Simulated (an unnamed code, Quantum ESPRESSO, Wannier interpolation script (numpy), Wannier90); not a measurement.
# AlRu: spin Hall conductivity from Wannier functions, part 2 of 3

How well does AlRu turn a charge current into a spin current?

Quantum ESPRESSO and Wannier90; PBE, plane waves, spinors with spin–orbit coupling; Wannier interpolation.

So far. Step 2 (The state with spin–orbit coupling): The run, held to time reversal, converged; its Fermi energy lies at 16.23 eV on this program's zero.

### Step 7. Check of the interpolation

Level of this step: PBE plane-wave DFT on spinors with spin-orbit coupling, PseudoDojo norm-conserving fully relativistic potentials; Wannier interpolation (Wannier90).

Before any sum the model is held against the path.

Input file w.win:

```
(the same file with)
geninterp = true
```

On the command line:

```bash
> OMP_NUM_THREADS=1 postw90.x w > geninterp.out
```

The program printed:

```text
[excerpt: banners, tables of k-points and intermediate centres left out]
                                    SYSTEM
                                    ------
                              Lattice Vectors (Ang)
                    a_1     2.991600   0.000000   0.000000
                    a_2     0.000000   2.991600   0.000000
                    a_3     0.000000   0.000000   2.991600
                   Unit Cell Volume:      26.77383  (Ang^3)
                        Reciprocal-Space Vectors (Ang^-1)
                    b_1     2.100276   0.000000   0.000000
                    b_2     0.000000   2.100276   0.000000
                    b_3     0.000000   0.000000   2.100276
 *----------------------------------------------------------------------------*
 |   Site       Fractional Coordinate          Cartesian Coordinate (Ang)     |
 +----------------------------------------------------------------------------+
 | al   1   0.00000   0.00000   0.00000   |    0.00000   0.00000   0.00000    |
 | ru   1   0.50000   0.50000   0.50000   |    1.49580   1.49580   1.49580    |
 *----------------------------------------------------------------------------*
 *-------------------------------- POSTW90 -----------------------------------*
 |  Number of Wannier Functions               :                26             |
 |  Number of electrons per state             :                 1             |
 |  Scissor shift applied to conduction bands :             0.000             |
 |  Number of valence bands                   :       not defined             |
 |  Fermi energy (eV)                         :             0.000             |
 |  Output verbosity (1=low, 5=high)          :                 1             |
 |  Timing Level (1=low, 5=high)              :                 1             |
[... cut ...]
 |  Global interpolation k-points defined     :                 F             |
 *----------------------------------------------------------------------------*
 *----------------------------------------------------------------------------*
 *------------------------Generic Band Interpolation--------------------------*
 |  Compute Properties at given k-points      :                 T             |
 |  Calculate band gradients                  :                 F             |
 |  Write data into a single file             :                 T             |
 *----------------------------------------------------------------------------*
 *---------------------------------- K-MESH ----------------------------------*
 +----------------------------------------------------------------------------+
 |                    Distance to Nearest-Neighbour Shells                    |
 |                    ------------------------------------                    |
 |          Shell             Distance (Ang^-1)          Multiplicity         |
 |          -----             -----------------          ------------         |
 +----------------------------------------------------------------------------+
 | The b-vectors are chosen automatically                                     |
 | The following shells are used:                       1                     |
 +----------------------------------------------------------------------------+
 |                        Shell   # Nearest-Neighbours                        |
 |                        -----   --------------------                        |
 |                          1               6                                 |
 +----------------------------------------------------------------------------+
 | Completeness relation is fully satisfied [Eq. (B1), PRB 56, 12847 (1997)]  |
 +----------------------------------------------------------------------------+
 |                  b_k Vectors (Ang^-1) and Weights (Ang^2)                  |
 |                  ----------------------------------------                  |
 |            No.         b_k(x)      b_k(y)      b_k(z)        w_b           |
 |            ---        --------------------------------     --------        |
 +----------------------------------------------------------------------------+
 |                           b_k Directions (Ang^-1)                          |
 |                           -----------------------                          |
 |            No.           x           y           z                         |
 |            ---        --------------------------------                     |
 +----------------------------------------------------------------------------+
 Reading restart information from file w.chk :
 written on   at 19:30:12 ... done
 *---------------------------------------------------------------------------*
 |                      Generic Band Interpolation routines                  |
 *---------------------------------------------------------------------------*
 |                                All done.                                  |
 *---------------------------------------------------------------------------*
 *===========================================================================*
 *===========================================================================*
 All done: postw90 exiting
```

Wannier model against the run's bands. The electronic bands at the labelled points (eV, zero at the Fermi level; # counts the bands kept):

```
  point     #7     #8     #9    #10    #11    #12   #13   #14
      Γ   0.09   0.09   0.09   0.09   0.30   0.30  5.87  5.87
halfway  -0.95  -0.94  -0.82  -0.82   0.29   0.29  3.21  3.23
      X  -1.69  -1.68  -1.57  -1.55   0.42   0.42  2.21  2.23
halfway  -1.69  -1.68  -1.41  -1.41  -0.47  -0.47  2.07  2.08
      M  -1.33  -1.28  -1.25  -1.25  -1.14  -1.14  1.51  1.52
halfway  -1.68  -1.68  -0.81  -0.81  -0.53  -0.53  3.71  3.73
      Γ   0.09   0.09   0.09   0.09   0.30   0.30  5.87  5.87
halfway  -1.50  -1.50  -1.25  -1.25  -1.23  -1.23  5.77  5.78
      R   1.58   1.59   1.59   1.59   2.58   2.58  3.58  3.58
halfway  -1.48  -1.48  -1.08  -1.08   0.69   0.71  2.39  2.40
      X  -1.69  -1.68  -1.57  -1.55   0.42   0.42  2.21  2.23
```

The same for DFT:

```
point     #7     #8     #9    #10    #11    #12   #13   #14
    Γ   0.09   0.09   0.09   0.09   0.30   0.30  5.87  5.87
    X  -1.69  -1.69  -1.57  -1.57   0.42   0.42  2.27  2.27
    M  -1.30  -1.30  -1.24  -1.24  -1.13  -1.13  1.51  1.51
    Γ   0.09   0.09   0.09   0.09   0.30   0.30  5.87  5.87
    R   1.60   1.60   1.60   1.60   2.57   2.57  3.75  3.75
    X  -1.69  -1.69  -1.57  -1.57   0.42   0.42  2.27  2.27
```

Numbers from this step:

```
miss along the path near the Fermi energy, r.m.s.  : 0.0093 eV
miss along the path near the Fermi energy, largest : 0.0438 eV
```

### Step 8. Interpolation on dense meshes

Now the model is summed over the zone. Several meshes show the convergence; the finer ones use the symmetry of the state to skip equivalent points.

A script takes Wannier90's subspace and gauge as they are, with no iterations of its own, and reads the exact spin matrices. Pairs of states closer than 0.02 eV are damped in the spin and orbital sums (the key broadening serves the optics alone). Meshes are rounded to multiples of the Wannier mesh, and the results are averaged over the point group, which imposes its zeros and equalities. The key l_leaves_out drops the listed p shells from the orbital operator. 

Input file berry.in:

```
seed = w
model = wannier90
reduce_mesh = true
fermi_energy = 16.22778
temperature = 300
threads = 2
electrons = 11
meshes = 35 35 35  70 70 70  105 105 105
outer_window = 6.33 52.15
frozen_window = 6.33 19.23
l_leaves_out = 4  # p shells of the metals
broadening = 0.05
```

On the command line:

```bash
> python berry.py berry.in
```

The program printed:

```text
Wannier interpolation of Berry-phase quantities

 bands 54, functions 26, k-points 125 (5 5 5), neighbours 6
 states in the outer window: 48 to 52; frozen: 12 to 14
 subspace: Omega_I = 23.0568 A^2 [...]; least singular value of the projections 1.75e-01; [...]; share on the trial orbitals 0.9767
 total spread 29.8447 A^2
   n      centre (A)                     spread (A^2)
   1   -0.2655   -0.3734    0.3029     1.1988
   2    0.3148    0.3790    0.2407     1.1939
   3   -0.1146   -0.0735   -0.5298     1.2119
   4    0.0539    0.0340   -0.5424     1.2013
   5    0.5398   -0.0538    0.0709     1.2056
   6   -0.5249    0.0829    0.1285     1.1996
[...]
sums are averaged over 96 operations of the point group (48 with time reversal)
 Fermi level of the model for 11 electrons at 300 K: 16.2086 eV (-19 meV from the typed one)
 model ready after 7 s

 anomalous Hall conductivity at the Fermi level (S/cm)
   mesh            T = 0: yz          zx          xy    |  T: yz          zx          xy       seconds   points summed
   35   35   35          0.0         0.0         0.0  |         0.0         0.0         0.0      29.2     42875
   70   70   70          0.0         0.0         0.0  |         0.0         0.0         0.0      10.2     15000
  105  105  105          0.0         0.0         0.0  |         0.0         0.0         0.0      24.7     35750
 mesh 35 35 35: spin Hall z:xy x:yz y:zx     109.3     109.3     109.3; orbital     995.2     995.2     995.2; Nernst   0.000   0.000   0.000
 mesh 70 70 70: spin Hall z:xy x:yz y:zx     112.9     112.9     112.9; orbital     984.0     984.0     984.0; Nernst   0.000   0.000   0.000
 mesh 105 105 105: spin Hall z:xy x:yz y:zx     113.0     113.0     113.0; orbital     984.2     984.2     984.2; Nernst   0.000   0.000   0.000
 largest part removed by the averaging on the shifted mesh 35 35 35 (noise of model and mesh): ahc 1, shc 9, ohc 44

 at the Fermi level, T = 300 K: states below 11.000, density of states 1.619 /eV a cell
[...]
plasma energies xx yy zz (eV):    7.659    7.659    7.659
[...]
spin Hall conductivity ((hbar/e) S/cm); rows current, columns field
   x         0.0        0.0        0.0
             0.0        0.0      113.0
             0.0     -113.0        0.0
   y         0.0        0.0     -113.0
             0.0        0.0        0.0
           113.0        0.0        0.0
   z         0.0      113.0        0.0
          -113.0        0.0        0.0
             0.0        0.0        0.0
 orbital (atom-centred) Hall conductivity ((hbar/e) S/cm); rows current, columns field
   x         0.0        0.0        0.0
             0.0        0.0      984.2
             0.0     -984.2        0.0
   y         0.0        0.0     -984.2
             0.0        0.0        0.0
           984.2        0.0        0.0
   z         0.0      984.2        0.0
          -984.2        0.0        0.0
             0.0        0.0        0.0
[...]
done after 71 s
```

It took 72 s on 2 threads; peak memory 0.4 GiB.

The model follows the run's bands within 1.5 eV of the Fermi energy to 9.3 meV r.m.s. and 44 meV at worst, inside the 50 and 400 meV that were set as limits.

On the meshes from coarse to fine the spin Hall component z:xy at 300 K reads 109, 113 and 113 (hbar/e) S/cm. The last step changes it by under 1 %, so at the Fermi energy the sum has settled for this model.

T = 300 K, mesh [105, 105, 105]. Spin Hall conductivity, z:xy = x:yz = y:zx against shift of the Fermi energy, zero at the neutral filling:

```
shift of the Fermi energy (eV)  spin Hall conductivity, z:xy = x:yz = y:zx ((hbar/e) S/cm)
                         -1.50                                                        -872
                         -1.40                                                       -1005
                         -1.30                                                       -1055
                         -1.20                                                        -862
                         -1.10                                                        -611
                         -1.00                                                        -370
                         -0.90                                                        -228
                         -0.80                                                        -172
                         -0.65                                                        -160
                         -0.55                                                       -53.9
                         -0.45                                                        98.7
                         -0.35                                                         144
                         -0.25                                                         150
                         -0.15                                                         140
                         -0.05                                                         122
                          0.00                                                         113
                          0.05                                                         107
                          0.15                                                        87.8
                          0.25                                                          49
                          0.35                                                        28.5
                          0.45                                                        17.5
                          0.55                                                           9
                          0.65                                                         1.7
                          0.80                                                        -5.4
                          0.90                                                          -8
                          1.00                                                        -9.2
                          1.10                                                        -8.2
                          1.20                                                        -3.9
                          1.30                                                         5.5
                          1.40                                                        21.7
                          1.50                                                        54.5
```

The orbital current is built from atom-centred L of d and f shells and p of p-block atoms; its size, and at times its sign, hang on that choice and on the model.

T = 300 K, mesh [105, 105, 105]. Orbital Hall conductivity, z:xy = x:yz = y:zx against shift of the Fermi energy, zero at the neutral filling:

```
shift of the Fermi energy (eV)  orbital Hall conductivity, z:xy = x:yz = y:zx ((hbar/e) S/cm)
                         -1.50                                                           5202
                         -1.40                                                           5252
                         -1.30                                                           5002
                         -1.20                                                           4366
                         -1.10                                                           3739
                         -1.00                                                           3434
                         -0.90                                                           3409
                         -0.80                                                           3274
                         -0.65                                                           2612
                         -0.55                                                           2055
                         -0.45                                                           1602
                         -0.35                                                           1356
                         -0.25                                                           1197
                         -0.15                                                           1084
                         -0.05                                                           1009
                          0.00                                                            984
                          0.05                                                            968
                          0.15                                                            956
                          0.25                                                            960
                          0.35                                                            969
                          0.45                                                            981
                          0.55                                                            995
                          0.65                                                           1014
                          0.80                                                           1047
                          0.90                                                           1072
                          1.00                                                           1100
                          1.10                                                           1129
                          1.20                                                           1159
                          1.30                                                           1190
                          1.40                                                           1218
                          1.50                                                           1230
```

(Part 2 of 3 ends here.)

[Logs and program files are shortened in this print: banners, set-up blocks, solver, clock and traceback lines can be left out without a mark of their own.]

[Logs are printed without paths, hosts, clocks, repeated set-up lines and the standing remarks that a program may print on its own settings, such as how far it seeks lower states.]

[Hosts, paths, dates, database ids (printed as entryN), source tags and the programs' standing remarks are cut or masked in the printed files.]

[Where a cell is said to come from a database of computed structures, the database is the Materials Project.]

[Lattice constants of own cells that a recipe calls measured were typed without a cited source.]

[This study's Quantum ESPRESSO runs used version 7.5.]
